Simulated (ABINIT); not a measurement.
# BiTeI (P3m1): a self-consistent loop beyond G0W0, cycle by cycle, part 2 of 2

Wanted: G0W0 and self-consistent gaps of BiTeI (P3m1), with the cost of the cycles.

ABINIT 10.8.3; LDA and many-body steps on it, plane waves. Known limits of the many-body steps: not at the basis limit; no spin-orbit coupling; coarse k mesh.

So far. Step 5 (evGW0, cycle 1): Against G0W0 in ABINIT (3×3×2 mesh, 241 bands, screening to 130.6 eV, Godby-Needs plasmon pole), the gap moves by +0.119 eV. This first cycle still uses the starting levels; it takes the full correction, at all points of the mesh, and its linearised value is 1.591 eV. Step 6 (evGW0, cycle 2): Against the cycle before, the gap moves by −0.069 eV.

## (7) evGW0, cycle 3

Level of this step: evGW0 on LDA, plane waves, norm-conserving pseudopotentials (ABINIT).

run.abi

```
acell 3*1.0 Angstrom
rprim 
  4.339000001720 -0.000000000399 0.000000000000
  -2.169500000514 3.757684228710 0.000000000000
  0.000000000000 0.000000000000 6.854000000000
ntypat 3
znucl 83 52 53
natom 3
typat 1 2 3
xred 
  -0.000000000000 -0.000000000000 0.921045105949
  0.666666666667 0.333333333333 0.674954292903
  0.333333333333 0.666666666667 0.223300591148
pp_dirpath "pseudos"
pseudos "Bi.upf, Te.upf, I.upf"
ecut 39
ngkpt 3 3 2
nshiftk 1
shiftk 0 0 0
kptopt 1
chksymbreak 0
istwfk *1
occopt 1
irdwfk 1
optdriver 4
nband 241
gwcalctyp 10
ecutsigx 39
symsigma 1
nkptgw 6
kptgw 
  0.0000000000 0.0000000000 0.0000000000
  0.3333333333 0.0000000000 0.0000000000
  0.3333333333 0.3333333333 0.0000000000
  0.0000000000 0.0000000000 0.5000000000
  0.3333333333 0.0000000000 0.5000000000
  0.3333333333 0.3333333333 0.5000000000
bdgw 
  24 36
  24 36
  24 36
  24 36
  24 36
  24 36
ecuteps 4.8
irdscr 1
ppmodel 1
irdqps 1
indata_prefix "in"
outdata_prefix "out"
tmpdata_prefix "tmp"
```

On the command line:

```sh
$ OMP_NUM_THREADS=1 mpirun -n 8 abinit run.abi > log
```

Numbers of over 12 decimals in the logs are rounded to 6 here.

The log of the run:

```text
.Version 10.8.3 of ABINIT. v10.8.2 released Aug 2026.

 Symmetries : space group P3 m 1 (#156); Bravais hP (primitive hexag.)
[... echo of the input left out ...]
== DATASET  1 ==================================================================
-   mpi_nproc: 8, omp_nthreads: 1 (-1 if OMP is not activated)

--- !DatasetInfo
iteration_state: {dtset: 1, }
dimensions: {natom: 3, nkpt: 6, mband: 241, nsppol: 1, nspinor: 1, nspden: 1, mpw: 8832, }
cutoff_energies: {ecut:  39.0, pawecutdg:  -1.0, }
[...]
.  kptgw no:  4; Maximum DeltaE = (  -0.007   0.001) for band index:  1
.  kptgw no:  5; Maximum DeltaE = (  -0.004  -0.000) for band index:  1
.  kptgw no:  6; Maximum DeltaE = (  -0.009  -0.000) for band index:  2

== END DATASET(S) ==============================================================
================================================================================

 -outvars: echo values of variables after computation  --------
           etotal      0.0000000000E+00
            nband         241
             nkpt           6
          spgroup         156
 [... the other variables as echoed above ...]

 Calculation completed.
```

Run time: 4.7 min. Hardware: 8 MPI ranks of Arm Neoverse N1, shared host; peak memory 3.3 GiB; 38 min of CPU time.

This step gave:

```
quasiparticle gap on the mesh                         : 1.649 eV
gap of the density functional on the mesh             : 1.113 eV
k of the valence top                                  : 0, 0, 0.5
k of the conduction bottom                            : 0, 0, 0.5
least direct quasiparticle gap on the computed points : 1.649 eV
```

Against the cycle before, the gap moves by +0.008 eV.

## (8) Screening, 3×3×2 mesh, 241 bands, screening to 130.6 eV

This step: RPA screening on LDA, plane waves, norm-conserving pseudopotentials.

run.abi

```
acell 3*1.0 Angstrom
rprim 
  4.339000001720 -0.000000000399 0.000000000000
  -2.169500000514 3.757684228710 0.000000000000
  0.000000000000 0.000000000000 6.854000000000
ntypat 3
znucl 83 52 53
natom 3
typat 1 2 3
xred 
  -0.000000000000 -0.000000000000 0.921045105949
  0.666666666667 0.333333333333 0.674954292903
  0.333333333333 0.666666666667 0.223300591148
pp_dirpath "pseudos"
pseudos "Bi.upf, Te.upf, I.upf"
ecut 39
ngkpt 3 3 2
nshiftk 1
shiftk 0 0 0
kptopt 1
chksymbreak 0
istwfk *1
occopt 1
irdwfk 1
optdriver 3
nband 241
ecuteps 4.8
inclvkb 2
awtr 1
symchi 1
gwcalctyp 10
mbpt_sciss 0.723 eV
nqptdm 1
qptdm 
  0 0 0
indata_prefix "in"
outdata_prefix "out"
tmpdata_prefix "tmp"
```

The log of the run:

```text
.Version 10.8.3 of ABINIT. v10.8.2 released Aug 2026.

 Symmetries : space group P3 m 1 (#156); Bravais hP (primitive hexag.)
[... echo of the input left out ...]
== DATASET  1 ==================================================================
-   mpi_nproc: 8, omp_nthreads: 1 (-1 if OMP is not activated)

--- !DatasetInfo
iteration_state: {dtset: 1, }
dimensions: {natom: 3, nkpt: 6, mband: 241, nsppol: 1, nspinor: 1, nspden: 1, mpw: 8832, }
cutoff_energies: {ecut:  39.0, pawecutdg:  -1.0, }
electrons: {nelect:   6.40000000E+01, charge:   0.00000000E+00, occopt:   1.00000000E+00, tsmear:   1.00000000E-02, }

 SCREENING: Calculation of the susceptibility and dielectric matrices

 Based on a program developped by R.W. Godby, V. Olevano, G. Onida, and L. Reining.
 Incorporated in ABINIT by V. Olevano, G.-M. Rignanese, and M. Torrent.
.Using double precision arithmetic ; gwpc =  8

[... cell and pseudopotentials left out ...]
--------------------------------------------------------------------------------

 ==== K-mesh for the wavefunctions ====
 Number of points in the irreducible wedge :     6
[... list of points left out ...]
 Together with  6 symmetry operations and time-reversal symmetry
 yields    18 points in the full Brillouin Zone.

 ==== Q-mesh for the screening function ====
 Number of points in the irreducible wedge :     6
[... list of points left out ...]
 Together with  6 symmetry operations and time-reversal symmetry
 yields    18 points in the full Brillouin Zone.

 setmesh: FFT mesh size selected  =    27x   27x   50
          total number of points  =        36450

 vcoul_init : cutoff-mode = AUXILIARY_FUNCTION
 q-points for optical limit:   1
     1)      0.000010    0.000020    0.000030

 Dielectric matrix will be calculated only for some
 selected q points provided by the user through the input variables
 nqptdm and qptdm

- screening: taking advantage of time-reversal symmetry
- Maximum band index for partially occupied states nbvw = 32
- Remaining bands to be divided among processors   nbcw = 209
- Number of bands treated by each node ~26

 rdqps: reading QP wavefunctions of the previous step
        looking for file in_QPS
 file not found, 1st iteration initialized with KS eigenelements

 screening : performing a first self-consistency
 update of the energies in W by a scissor operator
 applying a scissor operator of [eV] :   0.723

 Number of electrons calculated from density =   64.0000; Expected =   64.0000
 average of density, n =  0.084865
 r_s =    1.4117
 omega_plasma =   28.1009 [eV]

 calculating chi0 at frequencies [eV] :
  1    0.000000E+00    0.000000E+00
  2    0.000000E+00    2.810090E+01

--------------------------------------------------------------------------------
  q-point number  1        q = ( 0.000000, 0.000000, 0.000000) [r.l.u.]
--------------------------------------------------------------------------------
[... chi0 elements left out ...]
 For q-point:  0.000010 0.000020 0.000030
  dielectric constant =  12.6523
  dielectric constant without local fields =  15.0036

  Average fulfillment of the sum rule on Im[epsilon] for q-point    1 :     76.94  [%]
[... wings left out ...]
== END DATASET(S) ==============================================================
================================================================================

 -outvars: echo values of variables after computation  --------
           etotal      0.0000000000E+00
            nband         241
             nkpt           6
          spgroup         156
 [... the other variables as echoed above ...]

 Calculation completed.
```

The job ended after 54 s (8 MPI ranks; peak memory 2.7 GiB).

Numbers from this step:

```
ε∞ with local fields, on this mesh, along the program's q direction : 12.65
the same without local fields                                       : 15.00
plasma frequency                                                    : 28.10 eV
plane waves in the screening matrix                                 : 379
```

This screening uses the functional's bands under a rigid shift, the mean opening of the cycle before.

## (9) Screening, 3×3×2 mesh, 241 bands, screening to 130.6 eV

This step: RPA screening on LDA from quasiparticle energies, plane waves, norm-conserving pseudopotentials.

run.abi: that of step 8 with these lines changed.

```diff
@@ -30,7 +30,11 @@
 symchi 1
+irdqps 1
 gwcalctyp 10
-mbpt_sciss 0.723 eV
-nqptdm 1
+nqptdm 5
 qptdm 
-  0 0 0
+  0.3333333333 0.0000000000 0.0000000000
+  0.3333333333 0.3333333333 0.0000000000
+  0.0000000000 0.0000000000 0.5000000000
+  0.3333333333 0.0000000000 0.5000000000
+  0.3333333333 0.3333333333 0.5000000000
 indata_prefix "in"
```

mrgscr.stdin

```
2
merged
q0_SCR
out_SCR
1
```

On the command line:

```sh
$ OMP_NUM_THREADS=1 mpirun -n 8 abinit run.abi > log; mrgscr < mrgscr.stdin
```

The log of the run:

```text
.Version 10.8.3 of ABINIT. v10.8.2 released Aug 2026.

 Symmetries : space group P3 m 1 (#156); Bravais hP (primitive hexag.)
[... echo of the input left out ...]
== DATASET  1 ==================================================================
-   mpi_nproc: 8, omp_nthreads: 1 (-1 if OMP is not activated)

--- !DatasetInfo
iteration_state: {dtset: 1, }
dimensions: {natom: 3, nkpt: 6, mband: 241, nsppol: 1, nspinor: 1, nspden: 1, mpw: 8832, }
cutoff_energies: {ecut:  39.0, pawecutdg:  -1.0, }
[...]
q-point number  1        q = ( 0.333333, 0.000000, 0.000000) [r.l.u.]
--------------------------------------------------------------------------------
[... chi0 elements left out ...]
  Average fulfillment of the sum rule on Im[epsilon] for q-point    2 :     81.81  [%]

--------------------------------------------------------------------------------
  q-point number  2        q = ( 0.333333, 0.333333, 0.000000) [r.l.u.]
--------------------------------------------------------------------------------
[... chi0 elements left out ...]
  Average fulfillment of the sum rule on Im[epsilon] for q-point    3 :     78.72  [%]

 [... 3 further q-points ...]
```

The job ended after 2 min (8 MPI ranks; peak memory 2.5 GiB; 16 min of CPU time).

Numbers from this step:

- plasma frequency: 28.10 eV
- plane waves in the screening matrix: 379

This screening reads the quasiparticle levels of the cycle before.

## (10) evGW, cycle 1

This step: evGW on LDA, plane waves, norm-conserving pseudopotentials.

run.abi: that of step 9 with these lines changed.

```diff
@@ -24,12 +24,10 @@
 irdwfk 1
-optdriver 3
+optdriver 4
 nband 241
-ecuteps 4.8
-inclvkb 2
-awtr 1
-symchi 1
-irdqps 1
 gwcalctyp 10
-nqptdm 5
-qptdm 
+ecutsigx 39
+symsigma 1
+nkptgw 6
+kptgw 
+  0.0000000000 0.0000000000 0.0000000000
   0.3333333333 0.0000000000 0.0000000000
@@ -39,2 +37,13 @@
   0.3333333333 0.3333333333 0.5000000000
+bdgw 
+  24 36
+  24 36
+  24 36
+  24 36
+  24 36
+  24 36
+ecuteps 4.8
+irdscr 1
+ppmodel 1
+irdqps 1
 indata_prefix "in"
```

On the command line:

```sh
$ OMP_NUM_THREADS=1 mpirun -n 8 abinit run.abi > log
```

The log of the run:

```text
.Version 10.8.3 of ABINIT. v10.8.2 released Aug 2026.

 Symmetries : space group P3 m 1 (#156); Bravais hP (primitive hexag.)
[... echo of the input left out ...]
== DATASET  1 ==================================================================
-   mpi_nproc: 8, omp_nthreads: 1 (-1 if OMP is not activated)

--- !DatasetInfo
iteration_state: {dtset: 1, }
dimensions: {natom: 3, nkpt: 6, mband: 241, nsppol: 1, nspinor: 1, nspden: 1, mpw: 8832, }
cutoff_energies: {ecut:  39.0, pawecutdg:  -1.0, }
[...]
.  kptgw no:  4; Maximum DeltaE = (  -0.077  -0.000) for band index:  1
.  kptgw no:  5; Maximum DeltaE = (  -0.067  -0.000) for band index:  1
.  kptgw no:  6; Maximum DeltaE = (  -0.062  -0.000) for band index:  2

== END DATASET(S) ==============================================================
================================================================================

 -outvars: echo values of variables after computation  --------
           etotal      0.0000000000E+00
            nband         241
             nkpt           6
          spgroup         156
 [... the other variables as echoed above ...]

 Calculation completed.
```

Elapsed: 4.6 min, on 8 MPI ranks; peak memory 3.3 GiB.

This step gave:

| Item | Value |
| --- | --- |
| quasiparticle gap on the mesh | 1.747 eV |
| gap of the density functional on the mesh | 1.113 eV |
| k of the valence top | 0, 0, 0.5 |
| k of the conduction bottom | 0, 0, 0.5 |
| least direct quasiparticle gap on the computed points | 1.747 eV |

Against G0W0 in ABINIT (3×3×2 mesh, 241 bands, screening to 130.6 eV, Godby-Needs plasmon pole), the gap moves by +0.156 eV.

## (11) Screening, 3×3×2 mesh, 241 bands, screening to 130.6 eV

This step: RPA screening on LDA, plane waves, norm-conserving pseudopotentials.

run.abi

```
acell 3*1.0 Angstrom
rprim 
  4.339000001720 -0.000000000399 0.000000000000
  -2.169500000514 3.757684228710 0.000000000000
  0.000000000000 0.000000000000 6.854000000000
ntypat 3
znucl 83 52 53
natom 3
typat 1 2 3
xred 
  -0.000000000000 -0.000000000000 0.921045105949
  0.666666666667 0.333333333333 0.674954292903
  0.333333333333 0.666666666667 0.223300591148
pp_dirpath "pseudos"
pseudos "Bi.upf, Te.upf, I.upf"
ecut 39
ngkpt 3 3 2
nshiftk 1
shiftk 0 0 0
kptopt 1
chksymbreak 0
istwfk *1
occopt 1
irdwfk 1
optdriver 3
nband 241
ecuteps 4.8
inclvkb 2
awtr 1
symchi 1
gwcalctyp 10
mbpt_sciss 0.843 eV
nqptdm 1
qptdm 
  0 0 0
indata_prefix "in"
outdata_prefix "out"
tmpdata_prefix "tmp"
```

The log of the run:

```text
.Version 10.8.3 of ABINIT. v10.8.2 released Aug 2026.

 Symmetries : space group P3 m 1 (#156); Bravais hP (primitive hexag.)
[... echo of the input left out ...]
== DATASET  1 ==================================================================
-   mpi_nproc: 8, omp_nthreads: 1 (-1 if OMP is not activated)

--- !DatasetInfo
iteration_state: {dtset: 1, }
dimensions: {natom: 3, nkpt: 6, mband: 241, nsppol: 1, nspinor: 1, nspden: 1, mpw: 8832, }
cutoff_energies: {ecut:  39.0, pawecutdg:  -1.0, }
[...]
[... chi0 elements left out ...]
 For q-point:  0.000010 0.000020 0.000030
  dielectric constant =  12.2818
  dielectric constant without local fields =  14.5300

  Average fulfillment of the sum rule on Im[epsilon] for q-point    1 :     77.20  [%]
[... wings left out ...]
== END DATASET(S) ==============================================================
================================================================================

 -outvars: echo values of variables after computation  --------
           etotal      0.0000000000E+00
            nband         241
             nkpt           6
          spgroup         156
 [... the other variables as echoed above ...]

 Calculation completed.
```

Wall time 54 s (8 MPI ranks); peak memory 2.7 GiB; 7.1 min of CPU time.

Numbers from this step:

```
ε∞ with local fields, on this mesh, along the program's q direction : 12.28
the same without local fields                                       : 14.53
plasma frequency                                                    : 28.10 eV
plane waves in the screening matrix                                 : 379
```

This screening uses the functional's bands under a rigid shift, the mean opening of the cycle before.

## (12) Screening, 3×3×2 mesh, 241 bands, screening to 130.6 eV

This step: RPA screening on LDA from quasiparticle energies, plane waves, norm-conserving pseudopotentials.

run.abi: that of step 11 with these lines changed.

```diff
@@ -30,7 +30,11 @@
 symchi 1
+irdqps 1
 gwcalctyp 10
-mbpt_sciss 0.843 eV
-nqptdm 1
+nqptdm 5
 qptdm 
-  0 0 0
+  0.3333333333 0.0000000000 0.0000000000
+  0.3333333333 0.3333333333 0.0000000000
+  0.0000000000 0.0000000000 0.5000000000
+  0.3333333333 0.0000000000 0.5000000000
+  0.3333333333 0.3333333333 0.5000000000
 indata_prefix "in"
```

mrgscr.stdin is that of step 9.

On the command line:

```sh
$ OMP_NUM_THREADS=1 mpirun -n 8 abinit run.abi > log; mrgscr < mrgscr.stdin
```

The log of the run:

```text
.Version 10.8.3 of ABINIT. v10.8.2 released Aug 2026.

 Symmetries : space group P3 m 1 (#156); Bravais hP (primitive hexag.)
[... echo of the input left out ...]
== DATASET  1 ==================================================================
-   mpi_nproc: 8, omp_nthreads: 1 (-1 if OMP is not activated)

--- !DatasetInfo
iteration_state: {dtset: 1, }
dimensions: {natom: 3, nkpt: 6, mband: 241, nsppol: 1, nspinor: 1, nspden: 1, mpw: 8832, }
cutoff_energies: {ecut:  39.0, pawecutdg:  -1.0, }
[...]
q-point number  1        q = ( 0.333333, 0.000000, 0.000000) [r.l.u.]
--------------------------------------------------------------------------------
[... chi0 elements left out ...]
  Average fulfillment of the sum rule on Im[epsilon] for q-point    2 :     82.10  [%]

--------------------------------------------------------------------------------
  q-point number  2        q = ( 0.333333, 0.333333, 0.000000) [r.l.u.]
--------------------------------------------------------------------------------
[... chi0 elements left out ...]
  Average fulfillment of the sum rule on Im[epsilon] for q-point    3 :     78.93  [%]

 [... 3 further q-points ...]
```

Elapsed: 2 min, on 8 MPI ranks; peak memory 2.5 GiB.

This step gave:

| Quantity | Value |
| --- | --- |
| plasma frequency | 28.10 eV |
| plane waves in the screening matrix | 379 |

This screening reads the quasiparticle levels of the cycle before.

## (13) evGW, cycle 2

This step: evGW on LDA, plane waves, norm-conserving pseudopotentials.

run.abi: that of step 12 with these lines changed.

```diff
@@ -24,12 +24,10 @@
 irdwfk 1
-optdriver 3
+optdriver 4
 nband 241
-ecuteps 4.8
-inclvkb 2
-awtr 1
-symchi 1
-irdqps 1
 gwcalctyp 10
-nqptdm 5
-qptdm 
+ecutsigx 39
+symsigma 1
+nkptgw 6
+kptgw 
+  0.0000000000 0.0000000000 0.0000000000
   0.3333333333 0.0000000000 0.0000000000
@@ -39,2 +37,13 @@
   0.3333333333 0.3333333333 0.5000000000
+bdgw 
+  24 36
+  24 36
+  24 36
+  24 36
+  24 36
+  24 36
+ecuteps 4.8
+irdscr 1
+ppmodel 1
+irdqps 1
 indata_prefix "in"
```

On the command line:

```sh
$ OMP_NUM_THREADS=1 mpirun -n 8 abinit run.abi > log
```

The log of the run:

```text
.Version 10.8.3 of ABINIT. v10.8.2 released Aug 2026.

 Symmetries : space group P3 m 1 (#156); Bravais hP (primitive hexag.)
[... echo of the input left out ...]
== DATASET  1 ==================================================================
-   mpi_nproc: 8, omp_nthreads: 1 (-1 if OMP is not activated)

--- !DatasetInfo
iteration_state: {dtset: 1, }
dimensions: {natom: 3, nkpt: 6, mband: 241, nsppol: 1, nspinor: 1, nspden: 1, mpw: 8832, }
cutoff_energies: {ecut:  39.0, pawecutdg:  -1.0, }
[...]
.  kptgw no:  4; Maximum DeltaE = (  -0.008   0.000) for band index:  1
.  kptgw no:  5; Maximum DeltaE = (  -0.008   0.000) for band index:  1
.  kptgw no:  6; Maximum DeltaE = (  -0.007  -0.000) for band index:  2

== END DATASET(S) ==============================================================
================================================================================

 -outvars: echo values of variables after computation  --------
           etotal      0.0000000000E+00
            nband         241
             nkpt           6
          spgroup         156
 [... the other variables as echoed above ...]

 Calculation completed.
```

It took 4.8 min on 8 MPI ranks; peak memory 3.3 GiB; 38 min of CPU time.

This step gave:

```yaml
quasiparticle_gap_on_the_mesh: 1.751 eV
gap_of_the_density_functional_on_the_mesh: 1.113 eV
k_of_the_valence_top: 0, 0, 0.5
k_of_the_conduction_bottom: 0, 0, 0.5
least_direct_quasiparticle_gap_on_the_computed_points: 1.751 eV
```

Against the cycle before, the gap moves by +0.004 eV.

## (14) The runs together

Times are wall times on 8 MPI ranks of Arm Neoverse N1, shared host, good to a factor of about two. A run's time includes the screening step that it read.

| run | mesh | bands | screening cutoff (eV) | DFT gap (eV) | gap on the mesh (eV) | direct (eV) | ε∞ used | time |
| --- | --- | --- | --- | --- | --- | --- | --- | --- |
| G0W0 | 3×3×2 | 241 | 130.6 | 1.113 | 1.591 | 1.591 | 15.67 | 3.2 min |
| evGW0, cycle 1 | 3×3×2 | 241 | 130.6 | 1.113 | 1.710 | 1.710 | 15.67 | 7.3 min |
| evGW0, cycle 2 | 3×3×2 | 241 | 130.6 | 1.113 | 1.641 | 1.641 | 15.67 | 7.2 min |
| evGW0, cycle 3 | 3×3×2 | 241 | 130.6 | 1.113 | 1.649 | 1.649 | 15.67 | 7.3 min |
| evGW, cycle 1 | 3×3×2 | 241 | 130.6 | 1.113 | 1.747 | 1.747 | 12.65 | 7.6 min |
| evGW, cycle 2 | 3×3×2 | 241 | 130.6 | 1.113 | 1.751 | 1.751 | 12.28 | 7.6 min |

## (15) Results

- G0W0: 1.591 eV
- evGW0, cycle 1: 1.710 eV
- evGW0, cycle 2: 1.641 eV
- evGW0, cycle 3: 1.649 eV
- evGW, cycle 1: 1.747 eV
- evGW, cycle 2: 1.751 eV
- known limits: not at the basis limit; no spin-orbit coupling; coarse k mesh

In words: Only the bands that the input lists are updated; the others, empty or deep, keep the functional's energies or take a rigid shift. The evGW loop starts from the last levels of evGW0, so its cycles and time come on top of those. evGW0 ends at 1.65 eV, +0.06 eV from G0W0, after 3 cycles that took 14 min beside the first screening; the last moved the gap by 0.008 eV. evGW ends at 1.75 eV, +0.16 eV from G0W0, after 2 cycles that took 15 min beside the first screening; the last moved the gap by 0.004 eV. The first cycle of evGW0 takes the full correction, without the factor Z, so it overshoots the one-shot value. Against experiment, by evGW, cycle 2: the gap of 1.75 eV lies +1.37 eV from the measured 0.38 eV (kind not stated, quoted 2013). These are gaps on the mesh, at modest bands and cutoff. The calculation has static nuclei and no excitons; a measured gap holds zero-point and thermal motion, which mostly lowers it. Bands and cutoff are finite, so the gap is not at the basis limit. The miss can reach some tenths of an eV and take either sign; the mesh is an error of its own. The 3×3×2 mesh is coarse for this cell, which bears on the long-range parts of exchange and screening. Where an edge is built on 6p states of lead, bismuth or thallium, scalar-relativistic gaps usually stand too wide, by a few tenths to over one eV. In the updated screening the q = 0 part is built from Kohn-Sham bands under a rigid shift, the other q from the quasiparticle levels. The many-body steps are scalar-relativistic: spin-orbit coupling is not in them.

[Paths, hosts, dates, memory and timing lines, banners, echoed tables and standing remarks are left out of the program output.]

[Logs are printed without paths, hosts, clocks, repeated set-up lines and the standing remarks that a program may print on its own settings, such as how far it seeks lower states.]

[Runs of the session that timed out or met a known fault of the program may be left out.]

[Hosts, paths, dates, database ids (printed as entryN), source tags and the programs' standing remarks are cut or masked in the printed files.]

[G0W0 gaps are taken among the corrected bands and points alone; a level outside them can change the order at an edge.]

[Where the unnamed code stands beside ABINIT at settings called matched, ABINIT's density can come from a denser mesh and the files from another edition; pairs whose starting gaps differed by over 0.03 eV were left out, so agreement reads better than it is.]
